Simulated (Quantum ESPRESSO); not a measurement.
# Energy-loss spectra of ZnSe (Stilleite) at finite momentum

What would EELS show for ZnSe (Stilleite) at finite q?

Method: DFT, PBE, plane waves with norm-conserving potentials (PseudoDojo), scalar-relativistic, Liouville-Lanczos linear response at finite momentum transfer, in Quantum ESPRESSO 7.5.

## 1. The starting structure

Symmetry: F-43m, No. 216, cubic system. Conventional cell: a = 5.668 Å, b = 5.668 Å, c = 5.668 Å, α = 90.00°, β = 90.00°, γ = 90.00°. Nearest to Se lie 4 Zn at 2.45 Å. Zn has 4 Se at 2.45 Å nearest. Farther neighbours and most contacts between anions are not listed.

As a file:

```cif
data_structure
_symmetry_space_group_name_H-M 'F-43m'
_symmetry_Int_Tables_number 216
_cell_length_a 5.6676
_cell_length_b 5.6676
_cell_length_c 5.6676
_cell_angle_alpha 90.000
_cell_angle_beta 90.000
_cell_angle_gamma 90.000
_cell_volume 182.05
loop_
_atom_site_label
_atom_site_type_symbol
_atom_site_symmetry_multiplicity
_atom_site_Wyckoff_symbol
_atom_site_fract_x
_atom_site_fract_y
_atom_site_fract_z
_atom_site_occupancy
Se1 Se 4 c 0.25000 0.25000 0.25000 1
Zn1 Zn 4 a 0.00000 0.00000 0.00000 1
```

## 2. Ground state

The self-consistent density comes first; it also tells whether there is a gap, which decides the occupations and the need for a Drude term.

This step: DFT, PBE, plane waves with norm-conserving potentials (PseudoDojo), scalar-relativistic, ground state (Quantum ESPRESSO 7.5).

The input, scf.in:

```
&control
  calculation = 'scf'
  prefix = 'x'
  outdir = './tmp'
  pseudo_dir = './'
  verbosity = 'high'
/
&system
  ibrav = 0
  nat = 2
  ntyp = 2
  ecutwfc = 90
  occupations = 'smearing'
  smearing = 'fd'
  degauss = 0.003675
  nbnd = 22
/
&electrons
  conv_thr = 1e-09
  electron_maxstep = 100
/
ATOMIC_SPECIES
  Se 1.0 Se.upf
  Zn 1.0 Zn.upf
CELL_PARAMETERS angstrom
  0.000000000000 2.833800000000 2.833800000000
  2.833800000000 0.000000000000 2.833800000000
  2.833800000000 2.833800000000 0.000000000000
ATOMIC_POSITIONS crystal
  Se 0.750000000000 0.750000000000 0.750000000000
  Zn 0.000000000000 0.000000000000 0.000000000000
K_POINTS automatic
  7 7 7 0 0 0
```

Started as:

```sh
$ mpirun -n 4 pw.x -nk 4 -in scf.in
```

Output:

```text
for quantum simulation of materials; please cite

     using ibrav=0 with symmetry is DISCOURAGED, use correct ibrav instead

     G-vector sticks info
     --------------------
     sticks:   dense  smooth     PW     G-vecs:    dense   smooth      PW
     Sum        1417    1417    421                35557    35557    5577

     Using Slab Decomposition

     bravais-lattice index     =            0
     lattice parameter (alat)  =       7.5733  a.u.
[...]
hartree contribution      =     249.94859141 Ry
     xc contribution           =     -93.40065813 Ry
     ewald contribution        =    -328.74312968 Ry

     convergence has been achieved in   8 iterations

     XML data file, charge density, pseudopotentials, collected wavefunctions

                                        0.00s GPU  (     158 calls)

=------------------------------------------------------------------------------=
   JOB DONE.
=------------------------------------------------------------------------------=
[key lines of the parts left out:]
!    total energy              =    -660.65993351 Ry
the Fermi energy is     9.0588 ev
```

Wall time 6.8 s (4 MPI ranks of Arm Neoverse V2, shared host); peak memory 0.08 GiB; 27 s of CPU time.

This step gave:

| Property | Result |
| --- | --- |
| total energy | -660.7 Ry |
| gap on the k-mesh | 1.289 eV |
| direct gap on the mesh | 1.289 eV |

There is a gap, 1.29 eV on this mesh (points off the mesh can give less).

## 3. Ground state with the final occupations

With the gap or the metal settled, the ground state is repeated with the fitting occupations, and the later steps take its density.

Changes to scf.in since step 2:

```diff
@@ -12,6 +12,3 @@
   ecutwfc = 90
-  occupations = 'smearing'
-  smearing = 'fd'
-  degauss = 0.003675
-  nbnd = 22
+  occupations = 'fixed'
 /
```

Started as:

```sh
$ mpirun -n 4 pw.x -nk 4 -in scf.in
```

Output:

```text
[banner, memory and clock lines left out]

     using ibrav=0 with symmetry is DISCOURAGED, use correct ibrav instead

     G-vector sticks info

     bravais-lattice index     =            0
     lattice parameter (alat)  =       7.5733  a.u.
     unit-cell volume          =     307.1384 (a.u.)^3
     number of atoms/cell      =            2
     number of atomic types    =            2
     number of electrons       =        36.00
     number of Kohn-Sham states=           18
[...]
!    total energy              =    -660.65993351 Ry
     estimated scf accuracy    <          3.5E-11 Ry

     The total energy is the sum of the following terms:
     one-electron contribution =    -488.46485097 Ry
     hartree contribution      =     249.94872002 Ry
     xc contribution           =     -93.40067287 Ry
     ewald contribution        =    -328.74312968 Ry

     convergence has been achieved in   9 iterations

     XML data file, charge density, pseudopotentials, collected wavefunctions

                                        0.00s GPU  (     207 calls)
```

Elapsed: 6.6 s, on 4 MPI ranks; peak memory 0.08 GiB.

## 4. Loss function, TDDFT

At finite momentum transfer the loss function −Im 1/ε shows plasmons and single-particle transitions.

This step: DFT, PBE, plane waves with norm-conserving potentials (PseudoDojo), scalar-relativistic, Liouville-Lanczos linear response at finite momentum transfer (Quantum ESPRESSO 7.5).

The input, eels.in:

```
&lr_input
  prefix = 'x'
  outdir = './tmp'
  restart = .false.
/
&lr_control
  calculator = 'lanczos'
  itermax = 300
  q1 = 0.19135
  q2 = 0.0
  q3 = 0.0
  approximation = 'TDDFT'
  pseudo_hermitian = .true.
/
```

The input, spectrum.in:

```
&lr_input
  prefix = 'x'
  outdir = './tmp'
  eels = .true.
  itermax0 = 300
  itermax = 20000
  extrapolation = 'osc'
  epsil = 0.02205
  units = 1
  start = 0.0
  end = 40
  increment = 0.08
/
```

Started as:

```sh
$ mpirun -n 4 turbo_eels.x -nk 4 -in eels.in
$ turbo_spectrum.x -in spectrum.in
```

Output:

```text
[banner, memory and clock lines left out]

     IMPORTANT: XC functional enforced from input :
     Exchange-correlation= PBE
                           (   1   4   3   4   0   0   0)
     Any further DFT definition will be discarded

     G-vector sticks info

     I. Timrov, N. Vast, R. Gebauer, and S. Baroni,
     Electron energy loss and inelastic x-ray scattering cross sections
     from time-dependent density-functional perturbation theory
     Phys. Rev. B 88, 064301 (2013); ibid. 91, 139901 (2015).

     I. Timrov, N. Vast, R. Gebauer, and S. Baroni,
     to time-dependent density-functional perturbation theory
     Comp. Phys. Commun. 196, 460 (2015).

     O. Motornyi, N. Vast, I. Timrov, O. Baseggio, S. Baroni, and A. Dal Corso
     Electron energy loss spectroscopy of bulk gold with ultrasoft
     pseudopotentials and the Liouville-Lanczos method
     Phys. Rev. B  102, 035156 (2020).

     Using the TDDFT approximation

     Transferred momentum: q = (   0.19135   0.00000   0.00000  ) in units 2*pi/a

     G-vector sticks info

     bravais-lattice index     =            0
     lattice parameter (alat)  =       7.5733  a.u.
     unit-cell volume          =     307.1384 (a.u.)^3
     number of atoms/cell      =            2
     number of atomic types    =            2
     number of electrons       =        36.00
     number of Kohn-Sham states=           18
     kinetic-energy cutoff     =      90.0000  Ry
     charge density cutoff     =     360.0000  Ry
     Exchange-correlation= PBE
                           (   1   4   3   4   0   0   0)

     celldm(1)=   7.573263  celldm(2)=   0.000000  celldm(3)=   0.000000
     celldm(4)=   0.000000  celldm(5)=   0.000000  celldm(6)=   0.000000

     crystal axes: (cart. coord. in units of alat)
               a(1) = (   0.000000   0.707107   0.707107 )
               a(2) = (   0.707107   0.000000   0.707107 )
               a(3) = (   0.707107   0.707107   0.000000 )

     reciprocal axes: (cart. coord. in units 2 pi/alat)
               b(1) = ( -0.707107  0.707107  0.707107 )
               b(2) = (  0.707107 -0.707107  0.707107 )
               b(3) = (  0.707107  0.707107 -0.707107 )

     ./Se.upf
     Pseudo is Norm-conserving + core correction, Zval = 16.0
     Generated using ONCVPSP code by D. R. Hamann
     Using radial grid of 1214 points,  6 beta functions with:
                l(1) =   0
                l(2) =   0
                l(3) =   1
                l(4) =   1
                l(5) =   2
                l(6) =   2

     ./Zn.upf
     Pseudo is Norm-conserving + core correction, Zval = 20.0
     Generated using ONCVPSP code by D. R. Hamann
     Using radial grid of 1326 points,  6 beta functions with:
                l(1) =   0
                l(2) =   0
                l(3) =   1
                l(4) =   1
                l(5) =   2
                l(6) =   2

     atomic species   valence    mass     pseudopotential
     Se               16.00     1.00000     Se( 1.00)
     Zn               20.00     1.00000     Zn( 1.00)

     24 Sym. Ops. (no inversion) found

   Cartesian axes

     site n.     atom                  positions (alat units)
         1        Se     tau(   1) = (   1.0606602   1.0606602   1.0606602  )
         2        Zn     tau(   2) = (   0.0000000   0.0000000   0.0000000  )

     number of k points=   224

     Number of k-points >= 100: set verbosity='high' to print them.

     Dense  grid:    35557 G-vectors     FFT dimensions: (  45,  45,  45)

     The potential is recalculated from file :

     Starting wfcs are   19 atomic wfcs

     Band Structure Calculation
     Davidson diagonalization with overlap

     ethr =  1.00E-11,  avg # of iterations = 12.2

     End of band structure calculation

     Number of k-points >= 100: set verbosity='high' to print the bands.

     highest occupied level (ev):     8.3838

     XML data file, pseudopotentials, collected wavefunctions

     bravais-lattice index     =            0
     lattice parameter (a_0)   =       7.5733  a.u.
     unit-cell volume          =     307.1384 (a.u.)^3
     number of atoms/cell      =            2
     number of atomic types    =            2
     kinetic-energy cut-off    =      90.0000  Ry
     charge density cut-off    =     360.0000  Ry
     Exchange-correlation= PBE
                           (   1   4   3   4   0   0   0)

     celldm(1)=    7.57326  celldm(2)=    0.00000  celldm(3)=    0.00000
     celldm(4)=    0.00000  celldm(5)=    0.00000  celldm(6)=    0.00000

     crystal axes: (cart. coord. in units of a_0)
               a(1) = (  0.0000  0.7071  0.7071 )
               a(2) = (  0.7071  0.0000  0.7071 )
               a(3) = (  0.7071  0.7071  0.0000 )

     reciprocal axes: (cart. coord. in units 2 pi/a_0)
               b(1) = ( -0.7071  0.7071  0.7071 )
               b(2) = (  0.7071 -0.7071  0.7071 )
               b(3) = (  0.7071  0.7071 -0.7071 )

     Atoms inside the unit cell:

   Cartesian axes

     site n.  atom      mass           positions (a_0 units)
        1     Se      1.0000   tau( 1) = (    1.06066    1.06066    1.06066  )
        2     Zn      1.0000   tau( 2) = (    0.00000    0.00000    0.00000  )

      4 Sym.Ops. (no q -> -q+G )

                                    s                        frac. trans.

      isym =  1     identity

 cryst.   s( 1) = (     1          0          0      )
                  (     0          1          0      )
                  (     0          0          1      )

 cart.    s( 1) = (  1.0000000 -0.0000000  0.0000000 )
                  ( -0.0000000  1.0000000  0.0000000 )
                  ( -0.0000000  0.0000000  1.0000000 )

 cryst.   s( 2) = (    -1          0          0      )
                  (    -1          0          1      )
                  (    -1          1          0      )

 cart.    s( 2) = (  1.0000000  0.0000000 -0.0000000 )
                  ( -0.0000000 -1.0000000 -0.0000000 )
                  ( -0.0000000 -0.0000000 -1.0000000 )

 cryst.   s( 3) = (    -1          0          0      )
                  (    -1          1          0      )
                  (    -1          0          1      )

 cart.    s( 3) = (  1.0000000 -0.0000000  0.0000000 )
                  ( -0.0000000 -0.0000000 -1.0000000 )
                  ( -0.0000000 -1.0000000 -0.0000000 )

 cryst.   s( 4) = (     1          0          0      )
                  (     0          0          1      )
                  (     0          1          0      )

 cart.    s( 4) = (  1.0000000  0.0000000 -0.0000000 )
                  ( -0.0000000  0.0000000  1.0000000 )
                  ( -0.0000000  1.0000000  0.0000000 )

     G cutoff =  523.0087  (  35557 G-vectors)     FFT grid: ( 45, 45, 45)
     number of k points=   224
                       cart. coord. in units 2pi/a_0
        k(    1) = (   0.0000000   0.0000000   0.0000000), wk =   0.0058309
        k(    2) = (   0.1913500   0.0000000   0.0000000), wk =   0.0000000
        k(    3) = (   0.1010153   0.1010153  -0.1010153), wk =   0.0116618
        k(    4) = (   0.2923653   0.1010153  -0.1010153), wk =   0.0000000
        k(    5) = (   0.2020305   0.2020305  -0.2020305), wk =   0.0116618
        k(    6) = (   0.3933805   0.2020305  -0.2020305), wk =   0.0000000
        k(    7) = (   0.3030458   0.3030458  -0.3030458), wk =   0.0116618
        k(    8) = (   0.4943958   0.3030458  -0.3030458), wk =   0.0000000
        k(    9) = (   0.2020305  -0.0000000   0.0000000), wk =   0.0058309
        k(   10) = (   0.3933805  -0.0000000   0.0000000), wk =   0.0000000
        k(   11) = (   0.3030458   0.1010153  -0.1010153), wk =   0.0116618
        k(   12) = (   0.4943958   0.1010153  -0.1010153), wk =   0.0000000
        k(   13) = (   0.4040610   0.2020305  -0.2020305), wk =   0.0116618
        k(   14) = (   0.5954110   0.2020305  -0.2020305), wk =   0.0000000
        k(   15) = (  -0.2020305  -0.4040610   0.4040610), wk =   0.0116618
        k(   16) = (  -0.0106805  -0.4040610   0.4040610), wk =   0.0000000
[...]
k(  217) = (   0.4040610   0.6060915   0.0000000), wk =   0.0233236
        k(  218) = (   0.5954110   0.6060915   0.0000000), wk =   0.0000000
        k(  219) = (   0.6060915  -0.0000000  -0.4040610), wk =   0.0233236
        k(  220) = (   0.7974415  -0.0000000  -0.4040610), wk =   0.0000000
        k(  221) = (  -0.6060915  -0.0000000  -0.4040610), wk =   0.0233236
        k(  222) = (  -0.4147415  -0.0000000  -0.4040610), wk =   0.0000000
        k(  223) = (  -0.0000000  -0.4040610  -0.6060915), wk =   0.0233236
        k(  224) = (   0.1913500  -0.4040610  -0.6060915), wk =   0.0000000

     ./Se.upf
     Pseudo is Norm-conserving + core correction, Zval = 16.0
     Generated using ONCVPSP code by D. R. Hamann
     Using radial grid of 1214 points,  6 beta functions with:
                l(1) =   0
                l(2) =   0
                l(3) =   1
                l(4) =   1
                l(5) =   2
                l(6) =   2

     ./Zn.upf
     Pseudo is Norm-conserving + core correction, Zval = 20.0
     Generated using ONCVPSP code by D. R. Hamann
     Using radial grid of 1326 points,  6 beta functions with:
                l(1) =   0
                l(2) =   0
                l(3) =   1
                l(4) =   1
                l(5) =   2
                l(6) =   2

     LANCZOS LINEAR-RESPONSE SPECTRUM CALCULATION

     Using the pseudo-Hermitian Lanczos algorithm

     Number of Lanczos iterations =    300

     Lanczos iteration:      1
     alpha(00000001)=  0.000000
     beta (00000001)=  0.914659
     gamma(00000001)=  0.914659
     z1=       1  0.000000000000000E+00  0.000000000000000E+00

     Lanczos iteration:      2
     alpha(00000002)=  0.000000
     beta (00000002)= 21.934512
     gamma(00000002)= 21.934512
     z1=       1  0.416995246059209E-01 -0.183680911178268E-17

     Lanczos iteration:      3
     alpha(00000003)=  0.000000
     beta (00000003)= 27.110764
     gamma(00000003)= 27.110764
     z1=       1  0.000000000000000E+00  0.000000000000000E+00

     Lanczos iteration:      4
     alpha(00000004)=  0.000000
     beta (00000004)= 34.987872
     gamma(00000004)= 34.987872
     z1=       1 -0.323113668709603E-01  0.231793452049296E-14

     Lanczos iteration:      5
     alpha(00000005)=  0.000000
     beta (00000005)= 42.055556
     gamma(00000005)= 42.055556
     z1=       1  0.000000000000000E+00  0.000000000000000E+00

     Lanczos iteration:      6
     alpha(00000006)=  0.000000
     beta (00000006)= 52.351414
     gamma(00000006)= 52.351414
     z1=       1  0.259567486117928E-01 -0.345323523434281E-14

     Lanczos iteration:      7
     alpha(00000007)=  0.000000
     beta (00000007)= 52.226943
     gamma(00000007)= 52.226943
     z1=       1  0.000000000000000E+00  0.000000000000000E+00

     Lanczos iteration:      8
     alpha(00000008)=  0.000000
     beta (00000008)= 43.414840
     gamma(00000008)= 43.414840
     z1=       1 -0.312253056989743E-01  0.608273062307835E-14

     Lanczos iteration:      9
     alpha(00000009)=  0.000000
     beta (00000009)= 41.239196
     gamma(00000009)= 41.239196
     z1=       1  0.000000000000000E+00  0.000000000000000E+00

     Lanczos iteration:     10
     alpha(00000010)=  0.000000
     beta (00000010)= 45.600303
     gamma(00000010)= 45.600303
     z1=       1  0.282389904311006E-01 -0.730330672134580E-14

[... 280 further cycles ...]
     Lanczos iteration:    291
     alpha(00000291)=  0.000000
     beta (00000291)= 48.975831
     gamma(00000291)= 48.975831
     z1=       1  0.000000000000000E+00  0.000000000000000E+00

     Lanczos iteration:    292
     alpha(00000292)=  0.000000
     beta (00000292)= 49.499138
     gamma(00000292)= 49.499138
     z1=       1 -0.612013838174088E-02 -0.166143369610574E-13

     Lanczos iteration:    293
     alpha(00000293)=  0.000000
     beta (00000293)= 49.311593
     gamma(00000293)= 49.311593
     z1=       1  0.000000000000000E+00  0.000000000000000E+00

     Lanczos iteration:    294
     alpha(00000294)=  0.000000
     beta (00000294)= 49.519953
     gamma(00000294)= 49.519953
     z1=       1  0.609438725414054E-02  0.171525601187094E-13

     Lanczos iteration:    295
     alpha(00000295)=  0.000000
     beta (00000295)= 49.178616
     gamma(00000295)= 49.178616
     z1=       1  0.000000000000000E+00  0.000000000000000E+00

     Lanczos iteration:    296
     alpha(00000296)=  0.000000
     beta (00000296)= 49.466657
     gamma(00000296)= 49.466657
     z1=       1 -0.605889998879371E-02 -0.176281424370549E-13

     Lanczos iteration:    297
     alpha(00000297)=  0.000000
     beta (00000297)= 49.157827
     gamma(00000297)= 49.157827
     z1=       1  0.000000000000000E+00  0.000000000000000E+00

     Lanczos iteration:    298
     alpha(00000298)=  0.000000
     beta (00000298)= 49.452372
     gamma(00000298)= 49.452372
     z1=       1  0.602281236169221E-02  0.180688752788514E-13

     Lanczos iteration:    299
     alpha(00000299)=  0.000000
     beta (00000299)= 49.084066
     gamma(00000299)= 49.084066
     z1=       1  0.000000000000000E+00  0.000000000000000E+00

     Lanczos iteration:    300
     alpha(00000300)=  0.000000
     beta (00000300)= 49.537255
     gamma(00000300)= 49.537255
     z1=       1 -0.596771293467136E-02 -0.184448239703476E-13
     End of Lanczos iterations

     Finished linear response calculation...

                                        0.00s GPU  (     150 calls)
                                        0.00s GPU  (    4200 calls)

     US routines

     EELS routines
                                        0.00s GPU  (     150 calls)
```

Wall time 8.4 min (4 MPI ranks); peak memory 0.45 GiB; 33 min of CPU time.

Numbers from this step:

- f-sum rule violated by: 78.69 %
- centre of weight of the strongest loss peak in the window: 17.21 eV

(Continued in part 2 of 2.)

[Machine, clock, banner and «Message from routine» lines are left out of the logs.]

[Logs are printed without paths, hosts, clocks, repeated set-up lines and the standing remarks that a program may print on its own settings, such as how far it seeks lower states.]

[Hosts, paths, dates, database ids (printed as entryN), source tags and the programs' standing remarks are cut or masked in the printed files.]
